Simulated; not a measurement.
# Bands by layer and vacuum level of bilayer T-HfS2

How far below the vacuum do the levels of bilayer T-HfS2 lie, and where along the normal do they sit? Spin–orbit coupling is left out of the bands unless a step names it.

Method: DFT, PBEsol, plane-wave PAW, default files, scalar-relativistic.

### 1. Set-up

The cell holds 6 atoms: 4 S and 2 Hf. Cell: a = 3.640 Å, b = 3.640 Å, c = 23.914 Å, α = 90.0°, β = 90.0°, γ = 120.0°. It derives from HfS2. How the cell was made: sheets cut from a layered crystal; 2 sheets; fields of 0 to 0.4 V/Å follow. Regions: L1, 1 atom (1 S); L2, 1 atom (1 Hf); L3, 1 atom (1 S); rest, 3 atoms (2 S and 1 Hf). Vacuum lies along c.

### 2. Relaxing the atoms

Levels and vacuum steps follow bond lengths, so the atoms are relaxed first. A dispersion term is on, which sets the spacing of the sheets.

input.yaml reads:

```yaml
crystal:
  lattice:
    - [3.63966418, 0.0, 0.0]
    - [-1.81983209, 3.152041641, 0.0]
    - [0.0, 0.0, 23.9143686843]
  atoms:
    - { symbol: S, position: [0.333333333, 0.666666667, 0.686381016] }
    - { symbol: Hf, position: [0.0, 0.0, 0.62660929] }
    - { symbol: S, position: [0.666666667, 0.333333333, 0.566837563] }
    - { symbol: S, position: [0.333333333, 0.666666667, 0.433162437] }
    - { symbol: Hf, position: [0.0, 0.0, 0.37339071] }
    - { symbol: S, position: [0.666666667, 0.333333333, 0.313618984] }
kpoints:
  mp_grid: { grid: [6, 6, 1] }
scf:
  occupations: { method: fermi_dirac, width: 0.02 }
  n_extra_bands: 8
hamiltonian:
  xc: pbesol
  pseudopotentials: { kind: paw }
  dispersion: d3bj
output:
  forces: true
  write_potential: true
  volumetric_format: []
relax:
  f_tol: 0.03
  max_steps: 45
```

Command:

```bash
$ dft run input.yaml --threads 4 --pin off --max-ram 11264MiB --backend cpu --events-out ev --progress --plain --runs-dir out
```

Numbers of over 12 decimals in the logs are rounded to 6 here.

Log:

```text
scf.n_extra_bands = 8 over 38 filled bands (N_el = 76.0): the run solves 46 bands
Engine: dft, aarch64-unknown-linux-gnu
Pseudopotentials: kind: paw
Pseudopotential: S, paw, valence charge 6, recommended cutoff 420 eV (normal), S.paw
Pseudopotential: Hf, paw, valence charge 26, recommended cutoff 420 eV (normal), Hf.paw
Functional definition: PBEsol
  exchange = pbesol_x
  correlation = pbesol_c
Crystal: 6 atoms, lattice volume = 274.355 Å³
Basis set: ecut = 420 eV, 5275 PW (Γ), exchange–correlation on 50×50×320 points (8 copies of the dense FFT grid, shifted against one another)
Bands: 46, of which v1, the nominal top of the filled ones, is band 38 counted from 1 (37 counted from 0)
Symmetry: 12 space group operations
Space group: P-3m1 (ITA 164), of the structure as read, at distance tolerance 6.5e-5 Å
k-points: 7 of 36
Non-local potential: S, projectors of the file, l = 0: 2, l = 1: 2, l = 2: 2
Non-local potential: Hf, projectors of the file, l = 0: 3, l = 1: 2, l = 2: 2, l = 3: 3
PAW form: soft (Blöchl's): semilocal exchange-correlation on the pseudo side does not see the compensation charge
PAW frozen core: S, regenerated for the run's functional, and the local potential with it (the file was generated under x = pbe(κ = 0.804, μ = 0.219515), c = pbe(β = 0.066725))
PAW frozen core: Hf, regenerated for the run's functional, and the local potential with it (the file was generated under x = pbe(κ = 0.804, μ = 0.219515), c = pbe(β = 0.066725))
PAW one-centre angular grid: S, 110 points (default); XC on 64 Gauss nodes
PAW one-centre angular grid: Hf, 590 points (default); XC on 64 Gauss nodes
Initial density: superposition of atomic densities (neutral atoms: chi_scale 0, normalization atom), corrected by the library's trained network
Initial wavefunctions: pseudopotential atomic-orbital guess
Functional: x = pbesol(κ = 0.804, μ = 0.123457), c = pbesol(β = 0.046)
SCF iter   1: F=—  HF=-34746.500669 eV  |F-HF|=—  |Δ(HF+E_count)|=         —  Δρ=3.79e-3  dr2=8.11e-2  ethr=1.77e-3  ⟨swp⟩=8.4  Hψ=1317  notcnv=0  defer=1
preconditioner: auto → Resta (q_TF=auto, 2.203 Å⁻¹)  ε∞=3.2  [insulator: Δε(μ)=1.085 eV  Ē_g=11.621 eV  σ=0.020 eV  W_gap=1.00  n_scr=58 (ndim 8)  ℏωp=17.4 eV  f_vac=0.510  D(μ)=0.00/eV (n_scr^D=0)  ε∞_Penn≈3.2  vacuum switching on, ρ_ref=9.8e-3 e/Å³]
SCF iter   2: F=—  HF=-34746.484777 eV  |F-HF|=—  |Δ(HF+E_count)|=   1.59e-2  Δρ=9.50e-4  dr2=3.20e-3  ethr=1.07e-4  ⟨swp⟩=3.0  Hψ=610  notcnv=0  defer=16
SCF iter   3: F=—  HF=-34746.485083 eV  |F-HF|=—  |Δ(HF+E_count)|=   3.06e-4  Δρ=5.63e-4  dr2=8.35e-4  ethr=4.21e-6  ⟨swp⟩=2.0  Hψ=546  notcnv=0  defer=16
SCF iter   4: F=—  HF=-34746.485357 eV  |F-HF|=—  |Δ(HF+E_count)|=   2.75e-4  Δρ=2.59e-4  dr2=3.11e-4  ethr=1.10e-6  ⟨swp⟩=2.0  Hψ=510  notcnv=0  defer=16
SCF iter   5: F=—  HF=-34746.485442 eV  |F-HF|=—  |Δ(HF+E_count)|=   8.51e-5  Δρ=6.86e-5  dr2=3.18e-5  ethr=4.10e-7  ⟨swp⟩=2.0  Hψ=382  notcnv=0  defer=16
SCF iter   6: F=-34746.485448 eV  HF=-34746.485444 eV  |F-HF|=3.80e-6  |Δ(HF+E_count)|=   1.85e-6  Δρ=3.22e-5  dr2=3.33e-6  ethr=2.96e-8  ⟨swp⟩=12.0  Hψ=3277  notcnv=0
SCF 1 converged in 6 iterations: F = -34746.485448 eV  dr2 = 3.33e-6
  greatest PAW one-centre occupation: 0.998 electrons in one spin orbital (limit 2), on the Hf atom at site 4 (counted from 0), in its partial waves of l = 3
relax step   1: F+E_penalty+E_count = -34746.48544807 eV  Δ(F+E_penalty+E_count) = +0.000e0 eV  max|allowed force component| = 9.806e-2 eV/Å  Δτ_max = 0.0000 Å  (6 SCF iters, dr2 threshold 2.25e-5 eV, accepted)
Initial density: handed on by an earlier stage of this run
Initial wavefunctions: those handed on with the density
iter 1 solved again at ethr=4.10e-4 eV; its pass at ethr=3.10e-3 eV (dr2=3.12e-1 eV) is discarded
SCF iter   1: F=—  HF=-34746.587822 eV  |F-HF|=—  |Δ(HF+E_count)|=         —  Δρ=1.11e-2  dr2=3.19e-1  ethr=4.10e-4  ⟨swp⟩=1.7  Hψ=1375  notcnv=0  defer=14
preconditioner: auto → Resta (q_TF=auto, 2.203 Å⁻¹)  ε∞=3.2  [insulator: Δε(μ)=1.215 eV  Ē_g=11.652 eV  σ=0.020 eV  W_gap=1.00  n_scr=58 (ndim 8)  ℏωp=17.4 eV  f_vac=0.523  D(μ)=0.00/eV (n_scr^D=0)  ε∞_Penn≈3.2  vacuum switching on, ρ_ref=9.8e-3 e/Å³]
SCF iter   2: F=—  HF=-34746.547878 eV  |F-HF|=—  |Δ(HF+E_count)|=   3.99e-2  Δρ=5.35e-3  dr2=9.76e-2  ethr=4.10e-4  ⟨swp⟩=3.0  Hψ=434  notcnv=0  defer=14
SCF iter   3: F=—  HF=-34746.539270 eV  |F-HF|=—  |Δ(HF+E_count)|=   8.61e-3  Δρ=3.34e-3  dr2=3.64e-2  ethr=1.28e-4  ⟨swp⟩=3.1  Hψ=468  notcnv=0  defer=15
SCF iter   4: F=—  HF=-34746.536121 eV  |F-HF|=—  |Δ(HF+E_count)|=   3.15e-3  Δρ=3.81e-4  dr2=3.01e-4  ethr=4.78e-5  ⟨swp⟩=3.0  Hψ=509  notcnv=0  defer=16
SCF iter   5: F=—  HF=-34746.536155 eV  |F-HF|=—  |Δ(HF+E_count)|=   3.38e-5  Δρ=1.09e-4  dr2=2.03e-5  ethr=3.97e-7  ⟨swp⟩=2.4  Hψ=554  notcnv=0  defer=16
SCF iter   6: F=—  HF=-34746.536096 eV  |F-HF|=—  |Δ(HF+E_count)|=   5.90e-5  Δρ=2.43e-5  dr2=3.51e-6  ethr=2.67e-8  ⟨swp⟩=2.0  Hψ=572  notcnv=0  defer=16
SCF iter   7: F=—  HF=-34746.536096 eV  |F-HF|=—  |Δ(HF+E_count)|=   3.20e-8  Δρ=9.30e-6  dr2=4.85e-7  ethr=4.62e-9  ⟨swp⟩=2.0  Hψ=432  notcnv=0  defer=16
SCF iter   8: F=-34746.536096 eV  HF=-34746.536096 eV  |F-HF|=8.52e-8  |Δ(HF+E_count)|=   7.89e-8  Δρ=3.06e-6  dr2=3.74e-8  ethr=1.32e-10  ⟨swp⟩=10.6  Hψ=2556  notcnv=0
SCF 2 converged in 8 iterations: F = -34746.536096 eV  dr2 = 3.74e-8
relax step   2: F+E_penalty+E_count = -34746.53609570 eV  Δ(F+E_penalty+E_count) = -5.065e-2 eV  max|allowed force component| = 4.217e-2 eV/Å  Δτ_max = 0.1908 Å  (8 SCF iters, accepted)
iter 1 solved again at ethr=3.71e-4 eV; its pass at ethr=3.10e-3 eV (dr2=2.82e-1 eV) is discarded
SCF iter   1: F=—  HF=-34746.563123 eV  |F-HF|=—  |Δ(HF+E_count)|=         —  Δρ=1.08e-2  dr2=2.90e-1  ethr=3.71e-4  ⟨swp⟩=2.0  Hψ=1354  notcnv=0  defer=14
preconditioner: auto → Resta (q_TF=auto, 2.203 Å⁻¹)  ε∞=3.2  [insulator: Δε(μ)=1.156 eV  Ē_g=11.656 eV  σ=0.020 eV  W_gap=1.00  n_scr=58 (ndim 8)  ℏωp=17.4 eV  f_vac=0.537  D(μ)=0.00/eV (n_scr^D=0)  ε∞_Penn≈3.2  vacuum switching on, ρ_ref=9.9e-3 e/Å³]
SCF iter   2: F=—  HF=-34746.526647 eV  |F-HF|=—  |Δ(HF+E_count)|=   3.65e-2  Δρ=5.19e-3  dr2=9.06e-2  ethr=3.71e-4  ⟨swp⟩=3.0  Hψ=432  notcnv=0  defer=14
SCF iter   3: F=—  HF=-34746.518871 eV  |F-HF|=—  |Δ(HF+E_count)|=   7.78e-3  Δρ=3.23e-3  dr2=3.54e-2  ethr=1.19e-4  ⟨swp⟩=3.1  Hψ=485  notcnv=0  defer=16
SCF iter   4: F=—  HF=-34746.515680 eV  |F-HF|=—  |Δ(HF+E_count)|=   3.19e-3  Δρ=3.65e-4  dr2=2.44e-4  ethr=4.66e-5  ⟨swp⟩=3.3  Hψ=548  notcnv=0  defer=16
SCF iter   5: F=—  HF=-34746.515778 eV  |F-HF|=—  |Δ(HF+E_count)|=   9.84e-5  Δρ=1.10e-4  dr2=1.60e-5  ethr=3.21e-7  ⟨swp⟩=2.0  Hψ=552  notcnv=0  defer=16
SCF iter   6: F=—  HF=-34746.515786 eV  |F-HF|=—  |Δ(HF+E_count)|=   7.67e-6  Δρ=1.59e-5  dr2=1.55e-6  ethr=2.11e-8  ⟨swp⟩=2.0  Hψ=544  notcnv=0  defer=16
SCF iter   7: F=—  HF=-34746.515786 eV  |F-HF|=—  |Δ(HF+E_count)|=   2.40e-8  Δρ=7.64e-6  dr2=2.86e-7  ethr=2.04e-9  ⟨swp⟩=2.6  Hψ=573  notcnv=0  defer=16
SCF iter   8: F=-34746.515786 eV  HF=-34746.515786 eV  |F-HF|=2.74e-8  |Δ(HF+E_count)|=   1.60e-8  Δρ=2.48e-6  dr2=1.95e-8  ethr=1.32e-10  ⟨swp⟩=10.1  Hψ=2526  notcnv=0
SCF 3 converged in 8 iterations: F = -34746.515786 eV  dr2 = 1.95e-8
relax step   3: F+E_penalty+E_count = -34746.51578604 eV  Δ(F+E_penalty+E_count) = +2.031e-2 eV  max|allowed force component| = 2.380e-1 eV/Å  Δτ_max = 0.1821 Å  (8 SCF iters, rejected (line search))
SCF iter   1: F=—  HF=-34746.569763 eV  |F-HF|=—  |Δ(HF+E_count)|=         —  Δρ=7.90e-3  dr2=1.53e-1  ethr=2.02e-3  ⟨swp⟩=4.7  Hψ=845  notcnv=0  defer=8
preconditioner: auto → Resta (q_TF=auto, 2.203 Å⁻¹)  ε∞=3.2  [insulator: Δε(μ)=1.210 eV  Ē_g=11.656 eV  σ=0.020 eV  W_gap=1.00  n_scr=58 (ndim 8)  ℏωp=17.4 eV  f_vac=0.525  D(μ)=0.00/eV (n_scr^D=0)  ε∞_Penn≈3.2  vacuum switching on, ρ_ref=9.9e-3 e/Å³]
SCF iter   2: F=—  HF=-34746.547493 eV  |F-HF|=—  |Δ(HF+E_count)|=   2.23e-2  Δρ=3.84e-3  dr2=4.69e-2  ethr=2.01e-4  ⟨swp⟩=2.9  Hψ=500  notcnv=0  defer=16
SCF iter   3: F=—  HF=-34746.543073 eV  |F-HF|=—  |Δ(HF+E_count)|=   4.42e-3  Δρ=2.33e-3  dr2=1.81e-2  ethr=6.17e-5  ⟨swp⟩=3.0  Hψ=472  notcnv=0  defer=16
SCF iter   4: F=—  HF=-34746.541480 eV  |F-HF|=—  |Δ(HF+E_count)|=   1.59e-3  Δρ=2.92e-4  dr2=3.82e-4  ethr=2.38e-5  ⟨swp⟩=2.6  Hψ=486  notcnv=0  defer=16
SCF iter   5: F=—  HF=-34746.541438 eV  |F-HF|=—  |Δ(HF+E_count)|=   4.21e-5  Δρ=1.23e-4  dr2=5.48e-5  ethr=5.03e-7  ⟨swp⟩=3.0  Hψ=550  notcnv=0  defer=16
SCF iter   6: F=—  HF=-34746.541546 eV  |F-HF|=—  |Δ(HF+E_count)|=   1.08e-4  Δρ=4.43e-5  dr2=3.82e-6  ethr=7.21e-8  ⟨swp⟩=2.0  Hψ=394  notcnv=0  defer=16
SCF iter   7: F=—  HF=-34746.541549 eV  |F-HF|=—  |Δ(HF+E_count)|=   3.66e-6  Δρ=1.44e-5  dr2=7.55e-7  ethr=5.03e-9  ⟨swp⟩=2.0  Hψ=572  notcnv=0  defer=16
SCF iter   8: F=—  HF=-34746.541549 eV  |F-HF|=—  |Δ(HF+E_count)|=   5.24e-7  Δρ=6.28e-6  dr2=1.54e-7  ethr=9.93e-10  ⟨swp⟩=2.0  Hψ=572  notcnv=0  defer=16
SCF iter   9: F=-34746.541549 eV  HF=-34746.541549 eV  |F-HF|=1.95e-9  |Δ(HF+E_count)|=   8.25e-8  Δρ=1.24e-6  dr2=8.40e-9  ethr=1.32e-10  ⟨swp⟩=10.0  Hψ=2378  notcnv=0
SCF 4 converged in 9 iterations: F = -34746.541549 eV  dr2 = 8.40e-9
relax step   4: F+E_penalty+E_count = -34746.54154881 eV  Δ(F+E_penalty+E_count) = -5.453e-3 eV  max|allowed force component| = 2.701e-2 eV/Å  Δτ_max = 0.0511 Å  (9 SCF iters, accepted)
NSCF: frozen V_eff on 7 k-points
the band table was solved once a step of the walk had ended and its energy, with any forces and stress, was formed, with the checks that follow a solve (1669 applications of the Hamiltonian). They found nothing against the state; the energy, forces and stress were not computed again (output.eigenvalues in the input reference)
WARN: The output density's exchange-correlation potential varies sharply where the density is thin. Do not read a vacuum level from v_tot or v_xc, or from such a field of the output density. On a cell that repeats whose density bears no net charge and no dipole along the vacuum's axis use v_es (v_loc + v_h of the components); under efield.dipole_correction with no amplitude use v_es + v_field, which holds any externa [...]
SCF converged after 9 iterations
Free energy (F): -34746.541549 eV
Harris-Foulkes:  -34746.541549 eV  (|F-HF|=1.95e-9)
Internal energy: -34746.541549 eV  (E = F + TS)
E sigma→0 (E₀):  -34746.541549 eV
Fermi energy:    1.667245 eV
--- Per-component energies (eV) ---
  E_band       = -1015.272141
  E_kinetic    = 1268.864227
  E_local      = -75074.092321  (includes V_loc(G=0)·N_el)
  E_nonlocal   = -2361.800691
  E_hartree    = 36604.056349
  E_xc         = -978.983628
  E_vxc        = -880.143967  (∫ρ·V_xc dr)
  E_paw        = -15949.513014  (= ΣΔE_a)
  E_vpaw       = 2823.799448  (= ΣTr[D̂ρ^β])
  E_aug_tail   = 0.000004  (compensation charges beyond the density's cutoff)
  E_ewald      = 21743.666753
  E_disp       = -1.489207  (pairwise vdW)
  E_core_change = 2.749980  (= ΣΔE_core)
  E_smearing   = -0.000000  (= −TS)
  E_closure    = -0.000000  (closes the sum)
  Σ components = -34746.541549   (vs F -34746.541549, Δ=0.00e0)
--- Forces (eV/Å), atoms counted from 1 ---
  atom   1  S      0.00000000    -0.00000000     0.00858935
  atom   2  Hf     0.00000000     0.00000000    -0.01053199
  atom   3  S     -0.00000000     0.00000000    -0.02700565
  atom   4  S      0.00000000    -0.00000000     0.02700565
  atom   5  Hf     0.00000000    -0.00000000     0.01053199
  atom   6  S      0.00000000     0.00000000    -0.00858935
  max |Σ_I F_I| component: 0.00e0 eV/Å
--- Band table (eV; the first three rows and the last of 7) ---
  k-point 0: bands = [... 34 lower, 0.9583, 0.9583, 1.0724, 1.0724, 2.9986, 2.9986, 3.0379, 3.0379, ... 4 higher]
  k-point 1: bands = [... 34 lower, 0.3344, 0.3900, 0.4886, 0.9751, 2.8930, 2.9488, 3.8056, 3.8240, ... 4 higher]
  k-point 2: bands = [... 34 lower, -0.1520, -0.0672, 0.0280, 0.4857, 2.4400, 2.4838, 4.6822, 4.7498, ... 4 higher]
  k-point 6: bands = [... 34 lower, -0.9191, -0.6579, -0.6579, -0.5359, 3.6221, 3.7735, 4.5539, 4.5539, ... 4 higher]
--- Relaxed structure (4 steps of the walk, 3 accepted, 0 SCFs on fresh bases) ---
  F+E_penalty+E_count = -34746.54154881 eV   max|allowed force component| = 2.701e-2 eV/Å
  atoms:
    - { symbol: S, position: [0.333333, 0.666667, 0.676265] }
    - { symbol: Hf, position: [-4.721003258690009e-18, 0, 0.616902] }
    - { symbol: S, position: [0.666667, 0.333333, 0.557558] }
    - { symbol: S, position: [0.333333, 0.666667, 0.442442] }
    - { symbol: Hf, position: [4.721003258689996e-18, 0, 0.383098] }
    - { symbol: S, position: [0.666667, 0.333333, 0.323735] }
```

Wall time 4.9 s (4 threads of Arm Neoverse V2, shared host); peak memory 0.66 GiB.

The steps of the relaxation:

```csv
step,energy less that of the first step (eV),largest force component (eV/Å)
1,0.0000,0.0981
2,-0.0506,0.0422
3,-0.0303,0.2380
4,-0.0561,0.0270
```

Relaxation step 3 was tried and not accepted.

Forces are held to the 12 operations that the run works with; a distortion that breaks them can't arise in this run.

The atoms that moved most (Å):

```csv
atom,dx,dy,dz,length
S1,0.000,0.000,-0.242,0.242
S6,0.000,0.000,0.242,0.242
Hf5,0.000,0.000,0.232,0.232
Hf2,0.000,0.000,-0.232,0.232
S4,0.000,0.000,0.222,0.222
S3,0.000,0.000,-0.222,0.222
```

Final coordinates:

```xyz
6
Lattice="3.6397 0.0000 0.0000 -1.8198 3.1520 0.0000 0.0000 0.0000 23.9144" Properties=species:S:1:pos:R:3
S     0.0000    2.1014   16.1725
Hf    0.0000    0.0000   14.7528
S     1.8198    1.0507   13.3336
S     0.0000    2.1014   10.5807
Hf    0.0000    0.0000    9.1616
S     1.8198    1.0507    7.7419
```

A gap read on the k-mesh alone can miss the band edges.

This step gave:

```yaml
free_energy: -34746.5415 eV
fermi_energy: 1.667 eV
symmetry_operations: 12
gap_on_the_k_mesh: 1.200 eV
ionisation_potential_upper_face: 6.365 eV
upper_vacuum_level_less_the_lowest_empty_level_kohn_sham_affinity: 5.165 eV
ionisation_potential_lower_face: 6.365 eV
```

The relaxation ends 9.4 meV an atom lower, with a largest force component of 0.027 eV/Å.

### 3. Layer-resolved bands, DOS and potential

This is the main run. States are solved along the surface zone's path and weighed by where they lie along the normal, since photoemission sees the top layers.

input.yaml reads:

```yaml
crystal:
  lattice:
    - [3.6396641799, 0.0, 0.0]
    - [-1.81983209, 3.1520416411, 0.0]
    - [0.0, 0.0, 23.9143686843]
  atoms:
    - { symbol: S, position: [0.3333333333, 0.6666666667, 0.6762654603] }
    - { symbol: Hf, position: [0.0, 0.0, 0.6169015592] }
    - { symbol: S, position: [0.6666666667, 0.3333333333, 0.557557579] }
    - { symbol: S, position: [0.3333333333, 0.6666666667, 0.442442421] }
    - { symbol: Hf, position: [0.0, 0.0, 0.3830984408] }
    - { symbol: S, position: [0.6666666667, 0.3333333333, 0.3237345397] }
kpoints:
  mp_grid: { grid: [12, 12, 1] }
scf:
  occupations: { method: fermi_dirac, width: 0.02 }
  n_extra_bands: 9
hamiltonian:
  xc: pbesol
  pseudopotentials: { kind: paw }
output:
  forces: true
  write_potential: true
  volumetric_format: []
  dos:
    projected: true
    de: 0.05
    e_range: [-30, 12]
    method: { smearing: { sigma: 0.12, scheme: gaussian } }
  eigenstates:
    kpoints:
      - [0.33333333, 0.33333333, 0.0]
      - [0.31666667, 0.31666667, 0.0]
      - [0.3, 0.3, 0.0]
      - [0.28333333, 0.28333333, 0.0]
      - [0.26666667, 0.26666667, 0.0]
      - [0.25, 0.25, 0.0]
      # [... 40 more points ...]
      - [0.36666667, 0.26666667, 0.0]
      - [0.35, 0.3, 0.0]
    e_range: [-8.0, 6.0]
    unfold:
      supercell_matrix: [[1, 0, 0], [0, 1, 0], [0, 0, 1]]
      layers:
        axis: 3
        edges: [0.156472, 0.412771, 0.412871, 0.587129, 0.587229, 0.843528]
```

Log:

```text
[...]
Crystal: 6 atoms, lattice volume = 274.355 Å³
Basis set: ecut = 420 eV, 5275 PW (Γ), exchange–correlation on 50×50×320 points (8 copies of the dense FFT grid, shifted against one another)
Bands: 47, of which v1, the nominal top of the filled ones, is band 38 counted from 1 (37 counted from 0)
Symmetry: 12 space group operations
[...]
k-points: 19 of 144
[...]
SCF iter   1: F=—  HF=-34745.092384 eV  |F-HF|=—  |Δ(HF+E_count)|=         —  Δρ=4.06e-3  dr2=9.25e-2  ethr=1.77e-3  ⟨swp⟩=8.0  Hψ=3803  notcnv=0
[...]
SCF iter   8: F=-34745.074765 eV  HF=-34745.074765 eV  |F-HF|=9.92e-9  |Δ(HF+E_count)|=   8.55e-7  Δρ=1.55e-6  dr2=8.27e-9  ethr=1.32e-10  ⟨swp⟩=18.0  Hψ=7817  notcnv=0
SCF 1 converged in 8 iterations: F = -34745.074765 eV  dr2 = 8.27e-9
[...]
NSCF: frozen V_eff on 48 k-points
SCF converged after 8 iterations
Free energy (F): -34745.074765 eV
[...]
Internal energy: -34745.074765 eV  (E = F + TS)
E sigma→0 (E₀):  -34745.074765 eV
Fermi energy:    1.664615 eV
[...]
--- Forces (eV/Å), atoms counted from 1 ---
  atom   1  S      0.00000000     0.00000000     0.07645193
  atom   2  Hf     0.00000000    -0.00000000     0.06239543
  atom   3  S      0.00000000     0.00000000    -0.00461461
  atom   4  S     -0.00000000    -0.00000000     0.00461461
  atom   5  Hf    -0.00000000     0.00000000    -0.06239543
  atom   6  S      0.00000000    -0.00000000    -0.07645193
  max |Σ_I F_I| component: 9.54e-18 eV/Å
--- Band table (eV; the first three rows and the last of 19) ---
  k-point 0: bands = [... 34 lower, 0.9534, 0.9534, 1.0675, 1.0675, 3.0021, 3.0021, 3.0415, 3.0415, ... 5 higher]
  k-point 1: bands = [... 34 lower, 0.5544, 0.7344, 0.8687, 0.9638, 3.0329, 3.0883, 3.2626, 3.3053, ... 5 higher]
  k-point 2: bands = [... 34 lower, 0.3309, 0.3863, 0.4851, 0.9713, 2.8956, 2.9517, 3.8079, 3.8265, ... 5 higher]
  k-point 18: bands = [... 34 lower, -0.9215, -0.6603, -0.6603, -0.5394, 3.6260, 3.7780, 4.5558, 4.5558, ... 5 higher]
```

Run time: 8.6 s. Hardware: 4 threads; peak memory 0.8 GiB.

This step gave:

```yaml
free_energy: -34745.0748 eV
fermi_energy: 1.665 eV
gap_on_the_k_mesh: 1.207 eV
zero_of_energy: valence-band maximum
share_of_occupied_states_in_no_projected_shell: 0.0048 of the occupied states in the window
ionisation_potential_upper_face: 6.370 eV
upper_vacuum_level_less_the_lowest_empty_level_kohn_sham_affinity: 5.163 eV
ionisation_potential_lower_face: 6.370 eV
```

(Continued in part 2 of 4.)

[Logs are printed without paths, hosts, clocks, repeated set-up lines and the standing remarks that a program may print on its own settings, such as how far it seeks lower states.]

[Hosts, paths, dates, database ids (printed as entryN), source tags and the programs' standing remarks are cut or masked in the printed files.]

[Maps of the electrostatic potential energy from the program leave out the sawtooth potential of an applied field or a dipole correction, so their vacuum need not be flat; work functions include it.]
